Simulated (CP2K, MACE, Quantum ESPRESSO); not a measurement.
# Ranking relaxed geometries by hand: H4C6NF3 (P2_12_12_1) (56 atoms)

The cell holds 56 atoms (16 H, 24 C, 4 N and 12 F). Recipe: H4C6NF3, space group P2_12_12_1, structure from the Crystallography Open Database, 1 x 1 x 1 conventional cells; every coordinate displaced by a Gaussian of 0.03 Å; bonds to H set to neutron lengths (C-H 1.089, N-H 1.015, O-H 0.983, B-H 1.19 Å) where the listed ones are shorter.

Each method relaxed the atoms from this start in the fixed cell; Quantum ESPRESSO 7.5 (PBE+D3(BJ); plane waves, 90/360 Ry; k-points 2×1×1) then solved the start and every end.

```
                geometry  free energy (eV)  r.m.s. force (eV/Å)
                   start        -13366.461                1.625
end of MACE MPA-0 medium        -13369.156                0.121
 end of CP2K double zeta        -13369.264                0.122
```

**Question.** Find the energy that each relaxation gains per atom at this level, and what share of the best gain each reaches. Compare the gap between best and worst with kT at 300 K (25.9 meV).

**Working.**

MACE MPA-0 medium: -13366.461 − (-13369.156) = 2.695 eV, or 48.1 meV an atom; 96 % of the best.

CP2K double zeta: -13366.461 − (-13369.264) = 2.803 eV, or 50.0 meV an atom; 100 % of the best.

CP2K double zeta gains most. MACE MPA-0 medium ends 0.108 eV higher for the cell, 1.9 meV an atom, which is 0.074 kT an atom and 4.2 kT for the cell.

Limits: no end is a minimum of this level.

Wall times in the study that this comes from, which may hold more runs than are used here (H4C6NF3, 56 atoms), on shared hosts:

| program | run | level | k-mesh | basis | hardware | runs | wall time |
| --- | --- | --- | --- | --- | --- | --- | --- |
| Quantum ESPRESSO's pw.x | SCF | PBE+D3(BJ) | 2×1×1 | – | 8 MPI ranks of Arm Neoverse V2 | 1 | 66 s |
| Quantum ESPRESSO's pw.x | SCF | PBE+D3(BJ) | 2×1×1 | – | 4 MPI ranks of Arm Neoverse V2 | 3 | 2 to 2.1 min each |

[Logs are printed without paths, hosts, clocks, repeated set-up lines and the standing remarks that a program may print on its own settings, such as how far it seeks lower states.]

[Hosts, paths, dates, database ids (printed as entryN), source tags and the programs' standing remarks are cut or masked in the printed files.]
